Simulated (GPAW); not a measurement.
## Core-hole calculation of the S K edge in TaS2 (R-3m)

Aim: the dependence of the S K near-edge features of TaS2 (R-3m) on volume.

Calculated with GPAW 26.7.0; X-ray absorption from dipole matrix elements to empty bands, plane-wave PAW LDA, without spin-orbit coupling.

This is a report of a sequence of runs, with most program output left out.

The database entry behind the starting cell has ideal inner coordinates that were not refined, so it need not match the best structure at ambient conditions.

**1. The structure**

It takes space group R-3m (No. 166, trigonal). The conventional cell has a = 3.320 Å, b = 3.320 Å, c = 18.290 Å, α = 90.00°, β = 90.00°, γ = 120.00°. Nearest to Ta lie 6 S at 2.45 Å. Nearest to S lie 3 Ta at 2.45 Å. Farther neighbours and most contacts between anions are not listed.

Coordinates:

```cif
data_structure
_symmetry_space_group_name_H-M 'R-3m:H'
_symmetry_Int_Tables_number 166
_cell_length_a 3.3200
_cell_length_b 3.3200
_cell_length_c 18.2900
_cell_angle_alpha 90.000
_cell_angle_beta 90.000
_cell_angle_gamma 120.000
_cell_volume 174.59
loop_
_atom_site_label
_atom_site_type_symbol
_atom_site_symmetry_multiplicity
_atom_site_Wyckoff_symbol
_atom_site_fract_x
_atom_site_fract_y
_atom_site_fract_z
_atom_site_occupancy
Ta1 Ta 3 a 0.00000 0.00000 0.00000 1
S1 S 6 c 0.00000 0.00000 0.75000 1
```

**2. The field without a hole**

A plain self-consistent run shows whether there is a gap, which decides the set-up of the core-hole run.

scf.py

```python
import numpy as np
from ase import Atoms
from ase.parallel import parprint, paropen
from gpaw import GPAW, PW, FermiDirac, Mixer, MixerDif, setup_paths
from gpaw.test import gen
setup_paths.insert(0, '.')
gen('S', name='nch1s', xcname='LDA', corehole=(1, 0, 0), write_xml=True)
from gpaw.mpi import world
world.barrier()

atoms = Atoms('TaS2',
    cell=[[1.66, 0.95840145, 6.09666667],
     [-1.66, 0.95840145, 6.09666667],
     [0, -1.91680289, 6.09666667]],
    scaled_positions=[[0, 0, 0],
     [0.75, 0.75, 0.75],
     [0.25, 0.25, 0.25]],
    pbc=True)
atoms.calc = calc = GPAW(legacy_gpaw=True, mode=PW(430), xc='LDA', setups={1: 'nch1s'},
    kpts={'size': (9, 9, 9), 'gamma': True}, occupations=FermiDirac(0.05),
    charge=0, mixer=Mixer(0.1, 5, 50), maxiter=150,
    convergence={'density': 0.0001}, txt='scf.txt')
energy = atoms.get_potential_energy() + calc.get_reference_energy()
ef = calc.get_fermi_level()
out = dict(energy=energy, fermi=ef, forces=atoms.get_forces().tolist())
parprint(f'all-electron energy {energy:.4f} eV, Fermi level {ef:.4f} eV')
ev = np.array([[calc.get_eigenvalues(k, s) for k in range(len(calc.get_ibz_k_points()))] for s in range(calc.get_number_of_spins())])
out['homo'], out['lumo'], out['counts'] = ev[ev < ef].max(), ev[ev > ef].min(), sorted(set((ev < ef).sum((0, 2)).tolist()))
out['filled'] = (ev[:, 0] < ef).sum(1).tolist()
import json
with paropen('out.json', 'w') as f:
    json.dump(out, f)
```

The run is started by

```
$ OMP_NUM_THREADS=1 mpirun -n 2 gpaw python scf.py
```

Run time: 74 s. Hardware: 2 MPI ranks of Arm Neoverse V2, shared host; peak memory 0.27 GiB.

The mesh shows no gap, so the system is treated as a metal and the core electron is put at the Fermi level (neutral cell).

**3. Supercell without a hole, the energy reference**

The photon energy needs a difference of total energies, so the cell and mesh of the coming hole run are first run without a hole.

Edit scf.py of step 2 so:

```diff
@@ -10,12 +10,18 @@
 
-atoms = Atoms('TaS2',
-    cell=[[1.66, 0.95840145, 6.09666667],
-     [-1.66, 0.95840145, 6.09666667],
-     [0, -1.91680289, 6.09666667]],
+atoms = Atoms('Ta3S6',
+    cell=[[-4.98, -2.87520434, 0],
+     [4.98, -2.87520434, 0],
+     [1.66, 0.95840145, 6.09666667]],
     scaled_positions=[[0, 0, 0],
-     [0.75, 0.75, 0.75],
-     [0.25, 0.25, 0.25]],
+     [0.66666667, 0.33333333, 0],
+     [0.33333333, 0.66666667, 0],
+     [0.75, 0, 0.25],
+     [0.41666667, 0.33333333, 0.25],
+     [0.08333333, 0.66666667, 0.25],
+     [0.25, 0, 0.75],
+     [0.91666667, 0.33333333, 0.75],
+     [0.58333333, 0.66666667, 0.75]],
     pbc=True)
-atoms.calc = calc = GPAW(legacy_gpaw=True, mode=PW(430), xc='LDA', setups={1: 'nch1s'},
-    kpts={'size': (9, 9, 9), 'gamma': True}, occupations=FermiDirac(0.05),
+atoms.calc = calc = GPAW(legacy_gpaw=True, mode=PW(430), xc='LDA', setups={3: 'nch1s'},
+    kpts={'size': (4, 4, 3), 'gamma': True}, occupations=FermiDirac(0.1),
     charge=0, mixer=Mixer(0.1, 5, 50), maxiter=150,
```

Wall time 61 s (2 MPI ranks); peak memory 0.27 GiB; 2 min of CPU time.

Reference energy: -1336785.215 eV with the cores included.

**4. Spectrum with XCH, S atom 2**

The holes are 5.8 Å apart. In GPAW the data set carries the hole's charge, so charge=0 means a charged cell and charge=-1 a neutral one. The excited electron is kept in the cell, where it fills the lowest empty states and screens the hole. After the field has converged, empty bands are computed with the density fixed and the dipole matrix elements are summed.

The absorber has 3 Ta at 2.45 Å (pyramidal, site symmetry 3m).

xas.py

```python
import numpy as np
from ase import Atoms
from ase.parallel import parprint, paropen
from gpaw import GPAW, PW, FermiDirac, Mixer, MixerDif, setup_paths
from gpaw.test import gen
setup_paths.insert(0, '.')
gen('S', name='fch1s', xcname='LDA', corehole=(1, 0, 1), write_xml=True)
from gpaw.mpi import world
world.barrier()

atoms = Atoms('Ta3S6',
    cell=[[-4.98, -2.87520434, 0],
     [4.98, -2.87520434, 0],
     [1.66, 0.95840145, 6.09666667]],
    scaled_positions=[[0, 0, 0],
     [0.66666667, 0.33333333, 0],
     [0.33333333, 0.66666667, 0],
     [0.75, 0, 0.25],
     [0.41666667, 0.33333333, 0.25],
     [0.08333333, 0.66666667, 0.25],
     [0.25, 0, 0.75],
     [0.91666667, 0.33333333, 0.75],
     [0.58333333, 0.66666667, 0.75]],
    pbc=True)
atoms.calc = calc = GPAW(legacy_gpaw=True, mode=PW(430), xc='LDA', setups={3: 'fch1s'},
    kpts={'size': (4, 4, 3), 'gamma': True}, occupations=FermiDirac(0.1),
    charge=-1, mixer=Mixer(0.1, 5, 50), maxiter=150,
    convergence={'density': 0.0001}, txt='scf.txt')
energy = atoms.get_potential_energy() + calc.get_reference_energy()
ef = calc.get_fermi_level()
out = dict(energy=energy, fermi=ef, forces=atoms.get_forces().tolist())
parprint(f'all-electron energy {energy:.4f} eV, Fermi level {ef:.4f} eV')
ev = np.array([[calc.get_eigenvalues(k, s) for k in range(len(calc.get_ibz_k_points()))] for s in range(calc.get_number_of_spins())])
out['homo'], out['lumo'], out['counts'] = ev[ev < ef].max(), ev[ev > ef].min(), sorted(set((ev < ef).sum((0, 2)).tolist()))
out['filled'] = (ev[:, 0] < ef).sum(1).tolist()

from ase.units import Ha
from gpaw.xas import dipole_matrix_elements
nb = int(calc.get_number_of_electrons() / 2) + 122
top, nb = nb, nb + 8 + nb // 12
nscf = calc.fixed_density(kpts={'size': (4, 4, 4), 'gamma': True}, nbands=nb,
    convergence={'bands': top, 'eigenstates': 1e-5}, maxiter=60, txt='nscf.txt')
cell = atoms.cell.array
ops = [cell.T @ U.T @ np.linalg.inv(cell.T) for U in nscf.wfs.kd.symmetry.op_scc]
E = np.arange(-6, 34, 0.1)
fwhm = np.interp(E, [4, 25], [0.9, 3.5])
Y, X, zero, highest = 0, 0, 1e9, 1e9
for spin in range(nscf.get_number_of_spins()):
    wfs = nscf.wfs
    A = dipole_matrix_elements(wfs.setups[3])
    eps = np.zeros((wfs.kd.nibzkpts, nb))
    d = np.zeros((3, A.shape[1], wfs.kd.nibzkpts, nb), complex)
    for kpt in wfs.kpt_u:
        if kpt.s == spin and 3 in kpt.P_ani:
            eps[kpt.k] = kpt.eps_n * Ha
            d[:, :, kpt.k] = (kpt.weight * wfs.nspins / 2) ** 0.5 * np.inner(A, kpt.P_ani[3])
    world.sum(eps)
    world.sum(d)
    T = np.einsum('amkn,bmkn->abkn', d, d.conj()).real
    T = sum(np.einsum('ai,ijkn,bj->abkn', R, T, R) for R in ops) / len(ops)
    empty = eps > ef
    zero, highest = min(zero, eps[empty].min()), min(highest, eps[:, top - 1].min())
    lines = [(eps, T, empty)] if spin == 0 else lines + [(eps, T, empty)]
for eps, T, empty in lines:
    f = np.einsum('aakn->akn', T).reshape(3, -1)
    x = eps.ravel() - zero
    w = np.interp(x, E, fwhm) / 2.35482
    g = np.exp(-0.5 * ((E[:, None] - x) / w) ** 2) / (w * (2 * np.pi) ** 0.5)
    Y = Y + (f * empty.ravel()) @ g.T
    X = X + (f * ~empty.ravel()) @ g.T
out.update(E=E.round(2).tolist(), xas=Y.tolist(), xes=X.tolist(), zero=zero, valid=highest - zero, nk=len(eps), nb=nb)
for i in range(0, len(E), 10):
    parprint(f'{E[i]:7.2f}', *(f'{v:10.3e}' for v in Y[:, i]))
import json
with paropen('out.json', 'w') as f:
    json.dump(out, f)
```

The run is started by

```
$ OMP_NUM_THREADS=1 mpirun -n 2 gpaw python xas.py
```

It took 4.4 min on 2 MPI ranks; peak memory 0.56 GiB; 8.8 min of CPU time.

The S K spectrum, S atom 2, excited-electron core hole (neutral cell) (energy from the lowest empty level; intensity scaled to a mean of 1 over the first 20 eV; polarised curves are means over the symmetry-equivalent atoms):

| E (eV) | isotropic | ε ⊥ c | ε ∥ c |
| --- | --- | --- | --- |
| -2.0 | 0.00 | 0.00 | 0.00 |
| -1.5 | 0.00 | 0.00 | 0.00 |
| -1.0 | 0.00 | 0.00 | 0.00 |
| -0.5 | 0.07 | 0.07 | 0.07 |
| 0.0 | 0.46 | 0.50 | 0.37 |
| 0.5 | 0.96 | 1.06 | 0.75 |
| 1.0 | 1.04 | 1.08 | 0.94 |
| 1.5 | 1.03 | 1.02 | 1.06 |
| 2.0 | 0.73 | 0.67 | 0.84 |
| 2.5 | 0.68 | 0.73 | 0.57 |
| 3.0 | 1.09 | 1.37 | 0.52 |
| 3.5 | 1.77 | 2.18 | 0.94 |
| 4.0 | 1.48 | 1.68 | 1.10 |
| 4.5 | 0.93 | 0.74 | 1.32 |
| 5.0 | 0.84 | 0.47 | 1.59 |
| 5.5 | 0.88 | 0.55 | 1.52 |
| 6.0 | 1.10 | 0.85 | 1.61 |
| 6.5 | 1.14 | 1.00 | 1.43 |
| 7.0 | 0.93 | 0.89 | 1.02 |
| 7.5 | 0.90 | 0.85 | 1.00 |
| 8.0 | 1.14 | 1.05 | 1.31 |
| 8.5 | 1.32 | 1.23 | 1.52 |
| 9.0 | 1.35 | 1.28 | 1.48 |
| 9.5 | 1.34 | 1.35 | 1.31 |
| 10.0 | 1.35 | 1.45 | 1.15 |
| 10.5 | 1.36 | 1.50 | 1.08 |
| 11.0 | 1.30 | 1.44 | 1.04 |
| 11.5 | 1.16 | 1.26 | 0.97 |
| 12.0 | 0.99 | 1.04 | 0.88 |
| 12.5 | 0.85 | 0.88 | 0.79 |
| 13.0 | 0.78 | 0.81 | 0.71 |
| 13.5 | 0.74 | 0.79 | 0.64 |
| 14.0 | 0.71 | 0.76 | 0.63 |
| 14.5 | 0.70 | 0.72 | 0.67 |
| 15.0 | 0.73 | 0.72 | 0.75 |
| 15.5 | 0.80 | 0.78 | 0.84 |
| 16.0 | 0.87 | 0.86 | 0.89 |
| 16.5 | 0.91 | 0.92 | 0.89 |
| 17.0 | 0.91 | 0.94 | 0.84 |
| 17.5 | 0.89 | 0.93 | 0.80 |
| 18.0 | 0.87 | 0.91 | 0.78 |
| 18.5 | 0.86 | 0.89 | 0.81 |
| 19.0 | 0.87 | 0.87 | 0.87 |
| 19.5 | 0.89 | 0.87 | 0.93 |
| 20.0 | 0.90 | 0.87 | 0.96 |
| 20.5 | 0.92 | 0.88 | 0.98 |
| 21.0 | 0.93 | 0.90 | 0.99 |
| 21.5 | 0.94 | 0.93 | 0.97 |
| 22.0 | 0.94 | 0.95 | 0.93 |
| 22.5 | 0.92 | 0.95 | 0.87 |
| 23.0 | 0.89 | 0.94 | 0.79 |
| 23.5 | 0.83 | 0.90 | 0.71 |
| 24.0 | 0.78 | 0.84 | 0.64 |
| 24.5 | 0.72 | 0.79 | 0.60 |
| 25.0 | 0.69 | 0.75 | 0.58 |
| 25.5 | 0.67 | 0.72 | 0.58 |
| 26.0 | 0.68 | 0.71 | 0.60 |
| 26.5 | 0.69 | 0.72 | 0.63 |
| 27.0 | 0.71 | 0.73 | 0.67 |
| 27.5 | 0.74 | 0.75 | 0.71 |
| 28.0 | 0.76 | 0.77 | 0.76 |
| 28.5 | 0.79 | 0.79 | 0.81 |
| 29.0 | 0.83 | 0.81 | 0.86 |
| 29.5 | 0.86 | 0.83 | 0.92 |
| 30.0 | 0.89 | 0.85 | 0.98 |
| 30.5 | 0.92 | 0.86 | 1.05 |
| 31.0 | 0.96 | 0.87 | 1.13 |
| 31.5 | 1.00 | 0.89 | 1.22 |
| 32.0 | 1.04 | 0.90 | 1.31 |

Main maxima below 24 eV (height): 1.3 eV (1.07), 3.6 eV (1.81), 6.3 eV (1.17), 10.4 eV (1.36), 16.7 eV (0.92) and 21.8 eV (0.94). A K edge sees empty p states; the first features are S p mixed into the empty d states of the Ta neighbours, and the broad ones above probably into the cations' higher empty bands.

The total-energy difference is 2473.55 eV. One term is added: -16.82 eV, since the hole is spin-paired here and a spin-polarised one costs that much less in the free atom (computed apart). The photon energy is then 2456.73 eV. The functional leaves an error in such absolute values: in the free atom LDA prices this hole 9.1 eV below PBE (computed apart), and PBE is itself good to a few eV.

**5. Reference energy of the supercell**

The cell changes for the next run, so it gets a reference energy of its own.

The cell differs from the one that the last finished run ended in (a 5.750 → 5.572 Å, b 5.750 → 5.572 Å, c 6.391 → 6.193 Å).

Edit scf.py of step 3 so:

```diff
@@ -11,5 +11,5 @@
 atoms = Atoms('Ta3S6',
-    cell=[[-4.98, -2.87520434, 0],
-     [4.98, -2.87520434, 0],
-     [1.66, 0.95840145, 6.09666667]],
+    cell=[[-4.8258795, -2.78622283, 0],
+     [4.8258795, -2.78622283, 0],
+     [1.6086265, 0.92874094, 5.90798769]],
     scaled_positions=[[0, 0, 0],
```

The run is started by

```
$ OMP_NUM_THREADS=1 mpirun -n 2 gpaw python scf.py
```

Wall time 53 s (2 MPI ranks); peak memory 0.26 GiB.

Reference energy: -1336784.670 eV with the cores included.

**6. Spectrum with XCH, S atom 2**

Shorter bonds are expected to push antibonding states and scattering resonances up, and longer ones down; the cell is scaled to test that.

Changed against the first core-hole run: volume scale from 1 to 0.91.

Edit xas.py of step 4 so:

```diff
@@ -11,5 +11,5 @@
 atoms = Atoms('Ta3S6',
-    cell=[[-4.98, -2.87520434, 0],
-     [4.98, -2.87520434, 0],
-     [1.66, 0.95840145, 6.09666667]],
+    cell=[[-4.8258795, -2.78622283, 0],
+     [4.8258795, -2.78622283, 0],
+     [1.6086265, 0.92874094, 5.90798769]],
     scaled_positions=[[0, 0, 0],
@@ -38,5 +38,5 @@
 from gpaw.xas import dipole_matrix_elements
-nb = int(calc.get_number_of_electrons() / 2) + 122
+nb = int(calc.get_number_of_electrons() / 2) + 112
 top, nb = nb, nb + 8 + nb // 12
-nscf = calc.fixed_density(kpts={'size': (4, 4, 4), 'gamma': True}, nbands=nb,
+nscf = calc.fixed_density(kpts={'size': (5, 5, 4), 'gamma': True}, nbands=nb,
     convergence={'bands': top, 'eigenstates': 1e-5}, maxiter=60, txt='nscf.txt')
```

The run is started by

```
$ OMP_NUM_THREADS=1 mpirun -n 2 gpaw python xas.py
```

Elapsed: 5.6 min, on 2 MPI ranks; peak memory 0.61 GiB.

| E (eV) | first run | this run |
| --- | --- | --- |
| -2.0 | 0.00 | 0.00 |
| -1.0 | 0.00 | 0.00 |
| 0.0 | 0.46 | 0.49 |
| 1.0 | 1.04 | 1.05 |
| 2.0 | 0.73 | 0.78 |
| 3.0 | 1.09 | 0.72 |
| 4.0 | 1.48 | 1.54 |
| 5.0 | 0.84 | 0.84 |
| 6.0 | 1.10 | 0.75 |
| 7.0 | 0.93 | 1.15 |
| 8.0 | 1.14 | 1.16 |
| 9.0 | 1.35 | 1.28 |
| 10.0 | 1.35 | 1.33 |
| 11.0 | 1.30 | 1.30 |
| 12.0 | 0.99 | 1.12 |
| 13.0 | 0.78 | 0.97 |
| 14.0 | 0.71 | 0.81 |
| 15.0 | 0.73 | 0.74 |
| 16.0 | 0.87 | 0.84 |
| 17.0 | 0.91 | 0.96 |
| 18.0 | 0.87 | 0.94 |
| 19.0 | 0.87 | 0.88 |
| 20.0 | 0.90 | 0.89 |
| 21.0 | 0.93 | 0.91 |
| 22.0 | 0.94 | 0.92 |
| 23.0 | 0.89 | 0.91 |
| 24.0 | 0.78 | 0.86 |
| 25.0 | 0.69 | 0.79 |
| 26.0 | 0.68 | 0.70 |
| 27.0 | 0.71 | 0.64 |
| 28.0 | 0.76 | 0.65 |
| 29.0 | 0.83 | 0.70 |
| 30.0 | 0.89 | 0.75 |
| 31.0 | 0.96 | 0.80 |
| 32.0 | 1.04 | 0.87 |

This run also has another mesh (5×5×4 against 4×4×4), so the 15 % r.m.s. difference can't be laid on the changed setting alone. The highest intensity below 16 eV goes from 3.6 eV (1.81) to 4.0 eV (1.54).

The photon energy of the zero moves by -0.02 eV.

**7. Reference energy of the supercell**

The cell differs from the one that the last finished run ended in (a 5.572 → 5.633 Å, b 5.572 → 5.633 Å, c 6.193 → 6.260 Å).

Edit scf.py of step 5 so:

```diff
@@ -11,5 +11,5 @@
 atoms = Atoms('Ta3S6',
-    cell=[[-4.8258795, -2.78622283, 0],
-     [4.8258795, -2.78622283, 0],
-     [1.6086265, 0.92874094, 5.90798769]],
+    cell=[[-4.87833882, -2.81651023, 0],
+     [4.87833882, -2.81651023, 0],
+     [1.62611294, 0.93883674, 5.97220998]],
     scaled_positions=[[0, 0, 0],
```

The run is started by

```
$ OMP_NUM_THREADS=1 mpirun -n 2 gpaw python scf.py
```

Run time: 53 s. Hardware: 2 MPI ranks; peak memory 0.27 GiB.

Reference energy: -1336785.024 eV with the cores included.

**8. Spectrum with XCH, S atom 2**

Changed against the first core-hole run: volume scale from 1 to 0.94.

Edit xas.py of step 6 so:

```diff
@@ -11,5 +11,5 @@
 atoms = Atoms('Ta3S6',
-    cell=[[-4.8258795, -2.78622283, 0],
-     [4.8258795, -2.78622283, 0],
-     [1.6086265, 0.92874094, 5.90798769]],
+    cell=[[-4.87833882, -2.81651023, 0],
+     [4.87833882, -2.81651023, 0],
+     [1.62611294, 0.93883674, 5.97220998]],
     scaled_positions=[[0, 0, 0],
@@ -38,5 +38,5 @@
 from gpaw.xas import dipole_matrix_elements
-nb = int(calc.get_number_of_electrons() / 2) + 112
+nb = int(calc.get_number_of_electrons() / 2) + 116
 top, nb = nb, nb + 8 + nb // 12
-nscf = calc.fixed_density(kpts={'size': (5, 5, 4), 'gamma': True}, nbands=nb,
+nscf = calc.fixed_density(kpts={'size': (4, 4, 4), 'gamma': True}, nbands=nb,
     convergence={'bands': top, 'eigenstates': 1e-5}, maxiter=60, txt='nscf.txt')
```

The run is started by

```
$ OMP_NUM_THREADS=1 mpirun -n 2 gpaw python xas.py
```

Wall time 4.3 min (2 MPI ranks); peak memory 0.53 GiB; 8.5 min of CPU time.

| E (eV) | first run | this run |
| --- | --- | --- |
| -2.0 | 0.00 | 0.00 |
| -1.0 | 0.00 | 0.00 |
| 0.0 | 0.46 | 0.46 |
| 1.0 | 1.04 | 0.99 |
| 2.0 | 0.73 | 0.78 |
| 3.0 | 1.09 | 0.82 |
| 4.0 | 1.48 | 1.61 |
| 5.0 | 0.84 | 0.79 |
| 6.0 | 1.10 | 0.90 |
| 7.0 | 0.93 | 1.10 |
| 8.0 | 1.14 | 1.13 |
| 9.0 | 1.35 | 1.32 |
| 10.0 | 1.35 | 1.30 |
| 11.0 | 1.30 | 1.32 |
| 12.0 | 0.99 | 1.12 |
| 13.0 | 0.78 | 0.86 |
| 14.0 | 0.71 | 0.78 |
| 15.0 | 0.73 | 0.75 |
| 16.0 | 0.87 | 0.84 |
| 17.0 | 0.91 | 0.95 |
| 18.0 | 0.87 | 0.91 |
| 19.0 | 0.87 | 0.87 |
| 20.0 | 0.90 | 0.89 |
| 21.0 | 0.93 | 0.91 |
| 22.0 | 0.94 | 0.92 |
| 23.0 | 0.89 | 0.91 |
| 24.0 | 0.78 | 0.85 |
| 25.0 | 0.69 | 0.74 |
| 26.0 | 0.68 | 0.67 |
| 27.0 | 0.71 | 0.66 |
| 28.0 | 0.76 | 0.69 |
| 29.0 | 0.83 | 0.73 |
| 30.0 | 0.89 | 0.79 |
| 31.0 | 0.96 | 0.86 |
| 32.0 | 1.04 | 0.93 |

Against the first run the r.m.s. difference is 10 %. The highest intensity below 16 eV goes from 3.6 eV (1.81) to 3.9 eV (1.64).

The photon energy of the zero moves by -0.01 eV.

**9. Supercell without a hole, the energy reference**

The cell differs from the one that the last finished run ended in (a 5.633 → 5.863 Å, b 5.633 → 5.863 Å, c 6.260 → 6.516 Å).

Edit scf.py of step 7 so:

```diff
@@ -11,5 +11,5 @@
 atoms = Atoms('Ta3S6',
-    cell=[[-4.87833882, -2.81651023, 0],
-     [4.87833882, -2.81651023, 0],
-     [1.62611294, 0.93883674, 5.97220998]],
+    cell=[[-5.07767186, -2.93159521, 0],
+     [5.07767186, -2.93159521, 0],
+     [1.69255729, 0.9771984, 6.21623951]],
     scaled_positions=[[0, 0, 0],
```

The run is started by

```
$ OMP_NUM_THREADS=1 mpirun -n 2 gpaw python scf.py
```

It took 54 s on 2 MPI ranks; peak memory 0.28 GiB.

Reference energy: -1336784.874 eV with the cores included.

(Continued in part 2 of 2.)

[Logs are printed without paths, hosts, clocks, repeated set-up lines and the standing remarks that a program may print on its own settings, such as how far it seeks lower states.]

[Hosts, paths, dates, database ids (printed as entryN), source tags and the programs' standing remarks are cut or masked in the printed files.]

[Lists of maxima count a maximum above −3 eV only where it reaches 4 % of the highest in the window and stands out from its surroundings by 2 % of it (1.5 % where it reaches 55 %); shoulders and weaker maxima are passed over, and of the rest the first, up to two pre-edge ones and the few strongest are named.]
